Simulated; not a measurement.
**BaZrS3 (Pnma): a sound gap and some common mistakes**

A sound PBE run on BaZrS3 (Pnma) is set beside faulty ones.

Program: an electronic-structure code. Level of theory: DFT, PBE, plane waves, PAW. Results are calculated unless marked as measured.

In doubt: too few empty bands were carried (step 3), so the values of those runs are not to be relied on.

**1. Starting point**

The structure is orthorhombic, space group Pnma (No. 62). The conventional cell has a = 7.046 Å, b = 9.975 Å, c = 7.062 Å, α = 90.00°, β = 90.00°, γ = 90.00°. Ba has 10 S at 3.14 to 3.96 Å nearest. Nearest to Zr lie 6 S at 2.54 to 2.55 Å. Nearest to S lie 2 Zr at 2.54 Å and 4 Ba at 3.14 to 3.96 Å. S has 2 Zr at 2.54 to 2.55 Å and 3 Ba at 3.15 to 3.44 Å nearest. Farther neighbours and most contacts between anions are not listed.

Geometry: measured lattice cell, ions relaxed with PBE; the structure entry is the Materials Project's. The runs that relaxed it are not among those shown. Spin-orbit coupling is left out unless a step names it. The default PAW set here is soft_2. Its files were made with PBE.

**2. The sound run: PBE bands**

The cheap functional maps the bands first; the places of the edges decide which points the dearer methods must see.

input.yaml

```yaml
crystal:
  lattice:
    - [7.0463, 0.0, 0.0]
    - [0.0, 9.9753, 0.0]
    - [0.0, 0.0, 7.0625]
  atoms:
    - { symbol: Ba, position: [0.0463411111, 0.25, 0.0081900975] }
    - { symbol: Ba, position: [0.4536588889, 0.75, 0.5081900975] }
    - { symbol: Ba, position: [0.5463411111, 0.25, 0.4918099025] }
    - { symbol: Ba, position: [0.9536588889, 0.75, 0.9918099025] }
    - { symbol: Zr, position: [0.0, 0.0, 0.5] }
    - { symbol: Zr, position: [0.5, 0.0, 0.0] }
    - { symbol: Zr, position: [0.5, 0.5, 0.0] }
    - { symbol: Zr, position: [0.0, 0.5, 0.5] }
    - { symbol: S, position: [0.9943131868, 0.25, 0.5668202799] }
    - { symbol: S, position: [0.5056868132, 0.75, 0.0668202799] }
    - { symbol: S, position: [0.4943131868, 0.25, 0.9331797201] }
    - { symbol: S, position: [0.0056868132, 0.75, 0.4331797201] }
    - { symbol: S, position: [0.2103260493, 0.9653440677, 0.7886856955] }
    - { symbol: S, position: [0.2896739507, 0.0346559323, 0.2886856955] }
    - { symbol: S, position: [0.7103260493, 0.5346559323, 0.7113143045] }
    - { symbol: S, position: [0.7896739507, 0.4653440677, 0.2113143045] }
    - { symbol: S, position: [0.7896739507, 0.0346559323, 0.2113143045] }
    - { symbol: S, position: [0.7103260493, 0.9653440677, 0.7113143045] }
    - { symbol: S, position: [0.2896739507, 0.4653440677, 0.2886856955] }
    - { symbol: S, position: [0.2103260493, 0.5346559323, 0.7886856955] }
kpoints:
  mp_grid: { grid: [4, 2, 4] }
  band_path:
    path:
      - [[0.0, 0.0, 0.0], [0.5, 0.0, 0.0], [0.5, 0.5, 0.0], [0.0, 0.5, 0.0], [0.0, 0.0, 0.0], [0.0, 0.0, 0.5], [0.5, 0.0, 0.5], [0.5, 0.5, 0.5], [0.0, 0.5, 0.5], [0.0, 0.0, 0.5]]
      - [[0.5, 0.0, 0.0], [0.5, 0.0, 0.5]]
      - [[0.0, 0.5, 0.0], [0.0, 0.5, 0.5]]
      - [[0.5, 0.5, 0.0], [0.5, 0.5, 0.5]]
    npoints: 10
hamiltonian:
  xc: pbe
scf:
  occupations: { method: fermi_dirac, width: 0.02 }
  n_extra_bands: 10
output:
  eigenvalues: true
  write_density: true
  write_potential: true
  elf: true
  volumetric_format: npy
```

Command:

```bash
dft run input.yaml --threads 3 --pin off --max-ram 92160MiB --backend cuda --events-out ev --progress --plain --runs-dir out --devices 1 --max-vram 13GiB
```

Numbers of over 12 decimals in the logs are rounded to 6 here.

Log:

```text
scf.n_extra_bands = 10 over 80 filled bands (N_el = 160.0): the run solves 90 bands
GPUs: using 1 of 1 available (devices: 1).
Engine: dft, x86_64-unknown-linux-gnu
Pseudopotentials: kind: paw
Pseudopotential: Ba, paw, valence charge 10, recommended cutoff 420 eV (normal), Ba.paw
Pseudopotential: Zr, paw, valence charge 12, recommended cutoff 420 eV (normal), Zr.paw
Pseudopotential: S, paw, valence charge 6, recommended cutoff 420 eV (normal), S.paw
Functional definition: PBE
  parameter kappa = 0.804
  parameter beta = 0.066725
  exchange = pbe_x(kappa = kappa, mu = beta*pi^2/3)
  correlation = pbe_c(beta = beta)
device memory: the entry about to start is reckoned to put 6.9 GiB on a device that reports 54.9 GiB free (of which the cap on the GPU budget leaves the run 13.0 GiB)
GPU FFT provider: cuFFT
GPU libraries: cuBLAS 13.8.2, cuFFT 12.4.0, cuSOLVER 12.3.4
Crystal: 20 atoms, lattice volume = 496.416 Å³
Basis set: ecut = 420 eV, 9753 PW (Γ)
Bands: 90, of which v1, the nominal top of the filled ones, is band 80 counted from 1 (79 counted from 0)
Symmetry: 8 space group operations
Space group: Pnma (ITA 62), of the structure as read, at distance tolerance 7.9e-5 Å
k-points: 18 of 32
Non-local potential: Ba, projectors of the file, l = 0: 3, l = 1: 2, l = 2: 2, l = 3: 2
Non-local potential: Zr, projectors of the file, l = 0: 3, l = 1: 2, l = 2: 2, l = 3: 2
Non-local potential: S, projectors of the file, l = 0: 2, l = 1: 2, l = 2: 2
PAW form: soft (Blöchl's): semilocal exchange-correlation on the pseudo side does not see the compensation charge
PAW one-centre angular grid: Ba, 194 points (default); XC on 64 Gauss nodes
PAW one-centre angular grid: Zr, 590 points (default); XC on 64 Gauss nodes
PAW one-centre angular grid: S, 110 points (default); XC on 64 Gauss nodes
Initial density: superposition of atomic densities (neutral atoms: chi_scale 0, normalization atom), corrected by the library's trained network
Initial wavefunctions: pseudopotential atomic-orbital guess
GPU buffer pool allocated for 165888 grid points (all kernels)
GPU transforms: local potential and band sums: pruned to the plane-wave sphere, on 48×72×48
Functional: x = pbe(κ = 0.804, μ = 0.219515), c = pbe(β = 0.066725)
SCF iter   1: F=—  HF=-51395.372585 eV  |F-HF|=—  |Δ(HF+E_count)|=         —  Δρ=1.41e-3  dr2=1.38e-2  ethr=1.77e-3  ⟨swp⟩=8.2  Hψ=7616  notcnv=0
preconditioner: auto → Resta (q_TF=auto, 2.259 Å⁻¹)  ε∞=6.1  [insulator: Δε(μ)=0.973 eV  Ē_g=8.110 eV  σ=0.020 eV  W_gap=1.00  n_scr=98 (ndim 8)  ℏωp=18.3 eV  f_vac=0.000  D(μ)=0.00/eV (n_scr^D=0)  ε∞_Penn≈6.1]
SCF iter   2: F=—  HF=-51395.372713 eV  |F-HF|=—  |Δ(HF+E_count)|=   1.28e-4  Δρ=6.49e-4  dr2=1.15e-3  ethr=8.62e-6  ⟨swp⟩=2.3  Hψ=3495  notcnv=0  defer=69
SCF iter   3: F=—  HF=-51395.373673 eV  |F-HF|=—  |Δ(HF+E_count)|=   9.60e-4  Δρ=2.88e-4  dr2=2.50e-4  ethr=7.17e-7  ⟨swp⟩=2.7  Hψ=3113  notcnv=0  defer=69
SCF iter   4: F=—  HF=-51395.374152 eV  |F-HF|=—  |Δ(HF+E_count)|=   4.79e-4  Δρ=3.72e-5  dr2=8.59e-6  ethr=1.56e-7  ⟨swp⟩=2.0  Hψ=2630  notcnv=0  defer=69
SCF iter   5: F=—  HF=-51395.374407 eV  |F-HF|=—  |Δ(HF+E_count)|=   2.55e-4  Δρ=1.16e-5  dr2=9.32e-7  ethr=5.37e-9  ⟨swp⟩=2.0  Hψ=2666  notcnv=0  defer=69
SCF iter   6: F=-51395.374408 eV  HF=-51395.374408 eV  |F-HF|=2.58e-8  |Δ(HF+E_count)|=   6.00e-7  Δρ=3.02e-6  dr2=7.56e-8  ethr=6.25e-11  ⟨swp⟩=6.8  Hψ=6116  notcnv=0
SCF 1 converged in 6 iterations: F = -51395.374408 eV  dr2 = 7.56e-8
[...]
device memory: the entry about to start is reckoned to put 6.7 GiB on a device that reports 41.3 GiB free (of which the cap on the GPU budget leaves the run 13.0 GiB)
NSCF: frozen V_eff on 124 k-points
SCF converged after 6 iterations
Free energy (F): -51395.374408 eV
Harris-Foulkes:  -51395.374408 eV  (|F-HF|=2.58e-8)
Internal energy: -51395.374408 eV  (E = F + TS)
E sigma→0 (E₀):  -51395.374408 eV
Fermi energy:    7.973958 eV
--- Per-component energies (eV) ---
  E_band       = -743.067895
  E_kinetic    = 3298.182006
  E_local      = -6048.889289  (includes V_loc(G=0)·N_el)
  E_nonlocal   = 877.251578
  E_hartree    = 2010.815317
  E_xc         = -2497.319186
  E_vxc        = -2372.166136  (∫ρ·V_xc dr)
  E_paw        = -39919.514944  (= ΣΔE_a)
  E_vpaw       = -519.085163  (= ΣTr[D̂ρ^β])
  E_aug_tail   = 0.000109  (compensation charges beyond the density's cutoff)
  E_ewald      = -9115.899999
  E_smearing   = -0.000000  (= −TS)
  E_closure    = -0.000000  (closes the sum)
  Σ components = -51395.374408   (vs F -51395.374408, Δ=0.00e0)
--- Band table (eV; the first three rows and the last of 18) ---
  k-point 0: bands = [... 76 lower, 7.2397, 7.3341, 7.4121, 7.4735, 8.4770, 8.5289, 8.6103, 8.7298, ... 6 higher]
  k-point 1: bands = [... 76 lower, 7.1356, 7.2181, 7.2688, 7.2770, 8.8580, 8.8846, 9.0545, 9.1924, ... 6 higher]
  k-point 2: bands = [... 76 lower, 6.9564, 6.9564, 7.1658, 7.1658, 9.5361, 9.5361, 9.6065, 9.6065, ... 6 higher]
  k-point 17: bands = [... 76 lower, 7.0613, 7.0613, 7.0613, 7.0613, 9.6066, 9.6066, 9.6066, 9.6066, ... 6 higher]
```

The job ended after 15 s (1 × NVIDIA H100 80GB HBM3 (shared by 6 runs) with 3 threads of AMD EPYC 7R13 (Zen 3), shared host; peak memory 1.3 GiB; 21 s of CPU time).

Reading the cycles: dr2 is the Hartree energy of the density residual (eV), the measure of convergence; HF is the Harris–Foulkes estimate of the energy, which meets the free energy F at convergence.

Numbers from this step:

* filled bands: 80
* gap: 1.003 eV
* valence top at: Γ
* conduction bottom at: Γ
* least direct gap: 1.003 eV

The gap is direct, at Γ.

**3. Faulty input 1**

Edit input.yaml of step 2 so:

```diff
@@ -30,7 +30,11 @@
     path:
-      - [[0.0, 0.0, 0.0], [0.5, 0.0, 0.0], [0.5, 0.5, 0.0], [0.0, 0.5, 0.0], [0.0, 0.0, 0.0], [0.0, 0.0, 0.5], [0.5, 0.0, 0.5], [0.5, 0.5, 0.5], [0.0, 0.5, 0.5], [0.0, 0.0, 0.5]]
-      - [[0.5, 0.0, 0.0], [0.5, 0.0, 0.5]]
-      - [[0.0, 0.5, 0.0], [0.0, 0.5, 0.5]]
-      - [[0.5, 0.5, 0.0], [0.5, 0.5, 0.5]]
-    npoints: 10
+      - [0.0, 0.0, 0.0]
+      - [0.5, 0.0, 0.0]
+      - [0.5, 0.5, 0.0]
+      - [0.0, 0.5, 0.0]
+      - [0.0, 0.0, 0.5]
+      - [0.5, 0.0, 0.5]
+      - [0.5, 0.5, 0.5]
+      - [0.0, 0.5, 0.5]
+    npoints: 1
 hamiltonian:
@@ -38,9 +42,5 @@
 scf:
-  occupations: { method: fermi_dirac, width: 0.02 }
-  n_extra_bands: 10
+  occupations: { method: fermi_dirac, width: 1.5 }
+  n_extra_bands: 48
 output:
   eigenvalues: true
-  write_density: true
-  write_potential: true
-  elf: true
-  volumetric_format: npy
```

Log:

```text
[...]
GPUs: using 1 of 1 available (devices: 1).
[...]
GPU FFT provider: cuFFT
GPU libraries: cuBLAS 13.8.2, cuFFT 12.4.0, cuSOLVER 12.3.4
Crystal: 20 atoms, lattice volume = 496.416 Å³
Basis set: ecut = 420 eV, 9753 PW (Γ)
Bands: 128, of which v1, the nominal top of the filled ones, is band 80 counted from 1 (79 counted from 0)
Symmetry: 8 space group operations
[...]
k-points: 18 of 32
[...]
GPU buffer pool allocated for 165888 grid points (all kernels)
[...]
SCF iter   1: F=—  HF=-51429.337449 eV  |F-HF|=—  |Δ(HF+E_count)|=         —  Δρ=3.98e-2  dr2=1.88e1  ethr=1.77e-3  ⟨swp⟩=9.6  Hψ=12319  notcnv=0
[...]
SCF iter   8: F=-51425.512587 eV  HF=-51425.512587 eV  |F-HF|=1.31e-8  |Δ(HF+E_count)|=   1.27e-7  Δρ=2.17e-6  dr2=7.88e-8  ethr=6.25e-11  ⟨swp⟩=5.2  Hψ=5815  notcnv=0
WARN: the bands leave out some 8.606e-2 electrons a cell, over the threshold 1e-3 (by scf.eigensolver.empty_state_threshold): the first level above them, at 15.5677 eV, would hold 1.860e-2 of 2 at k-index 5, k = (0.0000, -0.5000, -0.5000) — raise scf.n_extra_bands (try 230 bands in all)
SCF 1 converged in 8 iterations: F = -51425.512587 eV  dr2 = 7.88e-8
[...]
NSCF: frozen V_eff on 8 k-points
SCF converged after 8 iterations
Free energy (F): -51425.512587 eV
[...]
Internal energy: -51352.870090 eV  (E = F + TS)
E sigma→0 (E₀):  -51389.191338 eV
Entropy (-TS):   -72.642497 eV (-3632.125 meV/atom)
Fermi energy:    8.565082 eV
[...]
--- Band table (eV; the first three rows and the last of 18) ---
  k-point 0: bands = [... 76 lower, 6.8161, 6.9349, 7.0073, 7.0626, 9.0508, 9.0664, 9.1709, 9.3609, ... 44 higher]
  k-point 1: bands = [... 76 lower, 6.7878, 6.8045, 6.8493, 6.8663, 9.3601, 9.3767, 9.5623, 9.7654, ... 44 higher]
  k-point 2: bands = [... 76 lower, 6.5584, 6.5584, 6.7485, 6.7485, 10.0392, 10.0392, 10.0683, 10.0683, ... 44 higher]
  k-point 17: bands = [... 76 lower, 6.6510, 6.6510, 6.6510, 6.6510, 10.1164, 10.1164, 10.1164, 10.1164, ... 44 higher]
```

Elapsed: 14 s, on 1 × NVIDIA H100 80GB HBM3 (shared by 6 runs) with 3 threads; peak memory 1 GiB; 21 s of CPU time.

It printed:

* Fermi energy: 8.565 eV
* gap: 1.988 eV
* least direct gap: 1.988 eV

What is wrong here?

The run ended normally, though the input holds a fault or crude settings.

The fault: smearing of electronvolts. Such a width moves electrons across the gap and changes the density. The gap by band count reads 1.99 eV against 1.00 eV.

**4. Faulty input 2**

Edit input.yaml of step 3 so:

```diff
@@ -28,13 +28,2 @@
   mp_grid: { grid: [4, 2, 4] }
-  band_path:
-    path:
-      - [0.0, 0.0, 0.0]
-      - [0.5, 0.0, 0.0]
-      - [0.5, 0.5, 0.0]
-      - [0.0, 0.5, 0.0]
-      - [0.0, 0.0, 0.5]
-      - [0.5, 0.0, 0.5]
-      - [0.5, 0.5, 0.5]
-      - [0.0, 0.5, 0.5]
-    npoints: 1
 hamiltonian:
@@ -42,4 +31,5 @@
 scf:
-  occupations: { method: fermi_dirac, width: 1.5 }
-  n_extra_bands: 48
+  occupations: { method: fixed }
+  n_extra_bands: 10
+  mixing_beta: 0.3
 output:
```

Command:

```bash
dft run input.yaml --threads 3 --pin off --max-ram 92160MiB --backend cpu --events-out ev --progress --plain --runs-dir out
```

Log:

```text
Error: YAML parse error: error: line 34 column 3: unknown field `mixing_beta`, expected one of max_iter, algorithm, n_extra_bands, self_checks, convergence, lower_state_search, omitted_lower_state_checks, lower_solution_reach, mixing, occupations, eigensolver, initial_density, exx
  --> <input>:34:3
   |
32 |   occupations: { method: fixed }
33 |   n_extra_bands: 10
34 |   mixing_beta: 0.3
   |   ^ unknown field `mixing_beta`, expected one of max_iter, algorithm, n_extra_bands, self_checks, convergence, lower_state_search, omitted_lower_state_checks, lower_solution_reach, mixing, occupations, eigensolver, initial_density, exx
35 | output:
36 |   eigenvalues: true
   |
```

Wall time 0.04 s (3 threads); peak memory 0.027 GiB.

Question: What is wrong here?

The run ended with an error.

The program's message: “Error: YAML parse error: error: line 34 column 3: unknown field `mixing_beta`, expected one of max_iter, algorithm, n_extra_bands, self_checks, convergence, lower_state_search, omitted_lower_state_che …”

The fault: a key or word of another program. The word belongs to another program; here the wavefunction cutoff is basis.ecutwfc, the mesh kpoints.mp_grid and the screened hybrid hse06.

**5. Faulty input 3**

Edit input.yaml of step 4 so:

```diff
@@ -28,2 +28,13 @@
   mp_grid: { grid: [4, 2, 4] }
+  band_path:
+    path:
+      - [0.0, 0.0, 0.0]
+      - [0.5, 0.0, 0.0]
+      - [0.5, 0.5, 0.0]
+      - [0.0, 0.5, 0.0]
+      - [0.0, 0.0, 0.5]
+      - [0.5, 0.0, 0.5]
+      - [0.5, 0.5, 0.5]
+      - [0.0, 0.5, 0.5]
+    npoints: 1
 hamiltonian:
@@ -31,6 +42,8 @@
 scf:
-  occupations: { method: fixed }
+  occupations: { method: fermi_dirac, width: 0.02 }
   n_extra_bands: 10
-  mixing_beta: 0.3
+  max_iter: 60
 output:
   eigenvalues: true
+basis:
+  ecutwfc: 80
```

Command:

```bash
dft run input.yaml --threads 3 --pin off --max-ram 92160MiB --backend cuda --events-out ev --progress --plain --runs-dir out --devices 1 --max-vram 13GiB
```

Log:

```text
Warning: basis.ecutwfc = 80 eV is below the records' recommended 420 eV, and the density's cutoff is lower with it unless basis.ecutrho_ratio is high enough to keep the records' density cutoff: compare with a run at a higher cutoff
Warning: basis.ecutrho_ratio 4 (ecutrho = 320 eV, dense FFT grid 24×30×24): the grid does not resolve the core-correction charge of S (measure 3.53 e/Å^2.5), Ba (1.24), Zr (0.31); warned from 0.08. The energy and each atom's force then go with where the atoms sit on the grid: [figures from the program's tests cut] If this deck is also warned that a cutoff or its ratio is below what is recommended, mend that before an [...]
[...]
GPUs: using 1 of 1 available (devices: 1).
[...]
GPU FFT provider: cuFFT
GPU libraries: cuBLAS 13.8.2, cuFFT 12.4.0, cuSOLVER 12.3.4
Crystal: 20 atoms, lattice volume = 496.416 Å³
Basis set: ecut = 80 eV, 807 PW (Γ)
Bands: 90, of which v1, the nominal top of the filled ones, is band 80 counted from 1 (79 counted from 0)
Symmetry: 8 space group operations
[...]
k-points: 18 of 32
[...]
GPU buffer pool allocated for 17280 grid points (all kernels)
[...]
SCF iter   1: F=—  HF=-51086.231531 eV  |F-HF|=—  |Δ(HF+E_count)|=         —  Δρ=1.54e-1  dr2=1.08e2  ethr=1.77e-3  ⟨swp⟩=8.8  Hψ=7665  notcnv=0  defer=1
[...]
SCF iter   8: F=-51025.448253 eV  HF=-51025.448253 eV  |F-HF|=1.16e-10  |Δ(HF+E_count)|=   1.84e-7  Δρ=1.67e-6  dr2=2.48e-8  ethr=6.25e-11  ⟨swp⟩=11.1  Hψ=5429  notcnv=0
SCF 1 converged in 8 iterations: F = -51025.448253 eV  dr2 = 2.48e-8
[...]
SCF converged after 8 iterations
Free energy (F): -51025.448253 eV
[...]
Internal energy: -51025.448253 eV  (E = F + TS)
E sigma→0 (E₀):  -51025.448253 eV
Fermi energy:    9.035089 eV
[...]
--- Band table (eV; the first three rows and the last of 18) ---
  k-point 0: bands = [... 76 lower, 7.9440, 8.1502, 8.2228, 8.2927, 9.8486, 9.8564, 10.1056, 10.1780, ... 6 higher]
  k-point 1: bands = [... 76 lower, 7.9708, 7.9903, 8.0965, 8.2045, 10.3336, 10.5759, 10.6425, 10.9882, ... 6 higher]
  k-point 2: bands = [... 76 lower, 7.7543, 7.7543, 7.9418, 7.9418, 11.0495, 11.0495, 11.2167, 11.2167, ... 6 higher]
  k-point 17: bands = [... 76 lower, 7.8922, 7.8922, 7.8922, 7.8922, 11.2625, 11.2625, 11.2625, 11.2625, ... 6 higher]
```

It took 11 s on 1 × NVIDIA H100 80GB HBM3 (shared by 6 runs) with 3 threads; peak memory 0.94 GiB.

It printed:

| Quantity | Value |
| --- | --- |
| Fermi energy | 9.035 eV |
| gap | 1.512 eV |
| least direct gap | 1.556 eV |

What is wrong here?

The run ended normally, though the input holds a fault or crude settings.

The fault: cutoff far too low. The basis can't hold the pseudo-orbitals, so levels and energy are far off. The gap by band count reads 1.51 eV against 1.00 eV.

**6. Faulty input 4**

Edit input.yaml of step 5 so:

```diff
@@ -27,14 +27,3 @@
 kpoints:
-  mp_grid: { grid: [4, 2, 4] }
-  band_path:
-    path:
-      - [0.0, 0.0, 0.0]
-      - [0.5, 0.0, 0.0]
-      - [0.5, 0.5, 0.0]
-      - [0.0, 0.5, 0.0]
-      - [0.0, 0.0, 0.5]
-      - [0.5, 0.0, 0.5]
-      - [0.5, 0.5, 0.5]
-      - [0.0, 0.5, 0.5]
-    npoints: 1
+  mp_grid: { grid: [3, 3, 3] }
 hamiltonian:
@@ -44,6 +33,3 @@
   n_extra_bands: 10
-  max_iter: 60
 output:
   eigenvalues: true
-basis:
-  ecutwfc: 80
```

Log:

```text
[...]
GPUs: using 1 of 1 available (devices: 1).
[...]
GPU FFT provider: cuFFT
GPU libraries: cuBLAS 13.8.2, cuFFT 12.4.0, cuSOLVER 12.3.4
Crystal: 20 atoms, lattice volume = 496.416 Å³
Basis set: ecut = 420 eV, 9753 PW (Γ)
Bands: 90, of which v1, the nominal top of the filled ones, is band 80 counted from 1 (79 counted from 0)
Symmetry: 8 space group operations
[...]
k-points: 8 of 27
[...]
GPU buffer pool allocated for 165888 grid points (all kernels)
[...]
SCF iter   1: F=—  HF=-51395.374606 eV  |F-HF|=—  |Δ(HF+E_count)|=         —  Δρ=1.42e-3  dr2=1.31e-2  ethr=1.77e-3  ⟨swp⟩=8.4  Hψ=3426  notcnv=0
[...]
SCF iter   6: F=-51395.376631 eV  HF=-51395.376631 eV  |F-HF|=2.89e-9  |Δ(HF+E_count)|=   4.22e-7  Δρ=1.79e-6  dr2=2.42e-8  ethr=6.25e-11  ⟨swp⟩=8.8  Hψ=2714  notcnv=0
SCF 1 converged in 6 iterations: F = -51395.376631 eV  dr2 = 2.42e-8
[...]
SCF converged after 6 iterations
Free energy (F): -51395.376631 eV
[...]
Internal energy: -51395.376631 eV  (E = F + TS)
E sigma→0 (E₀):  -51395.376631 eV
Fermi energy:    7.975077 eV
[...]
--- Band table (eV; the first three rows and the last of 8) ---
  k-point 0: bands = [... 76 lower, 7.2415, 7.3350, 7.4120, 7.4752, 8.4766, 8.5294, 8.6105, 8.7301, ... 6 higher]
  k-point 1: bands = [... 76 lower, 7.0824, 7.1904, 7.2099, 7.2323, 9.0809, 9.1069, 9.3052, 9.4502, ... 6 higher]
  k-point 2: bands = [... 76 lower, 7.1658, 7.1839, 7.2174, 7.3278, 8.6270, 8.6272, 9.0465, 9.1407, ... 6 higher]
  k-point 7: bands = [... 76 lower, 6.8001, 6.9517, 7.1727, 7.2480, 9.1278, 9.4409, 9.8841, 9.9260, ... 6 higher]
```

The job ended after 5.1 s (1 × NVIDIA H100 80GB HBM3 (shared by 6 runs) with 3 threads; peak memory 1 GiB; 7.4 s of CPU time).

It printed:

| Quantity | Value |
| --- | --- |
| Fermi energy | 7.975 eV |
| gap | 1.001 eV |
| least direct gap | 1.001 eV |

Question: What is wrong here?

The run ended normally, though the input holds a fault or crude settings.

The fault: gap read off a coarse mesh, no band path. The gap is then the least over a few points, which may miss the edges; the density is rough too. The gap by band count reads 1.00 eV against 1.00 eV.

**7. What came out**

```
sound run                                : gap 1.00 eV
smearing of electronvolts                : converged, gap 1.99 eV
a key or word of another program         : refused
cutoff far too low                       : converged, gap 1.51 eV
gap read off a coarse mesh, no band path : converged, gap 1.00 eV
```

What this shows: 3 of the 4 faulty inputs ran to the end and printed a gap: a normal exit is no proof of a sound input, and warnings, forces and pressure in the log are worth a look. One did no harm to the gap here: gap read off a coarse mesh, no band path.

[Paths, hosts, dates, memory and timing lines, banners, echoed tables and standing remarks are left out of the program output.]

[Logs are printed without paths, hosts, clocks, repeated set-up lines and the standing remarks that a program may print on its own settings, such as how far it seeks lower states.]

[Runs of the session that timed out or met a known fault of the program may be left out.]

[Cells called generated may have been cut or substituted from an entry of the Crystallography Open Database or the Materials Project.]

[Hosts, paths, dates, database ids (printed as entryN), source tags and the programs' standing remarks are cut or masked in the printed files.]
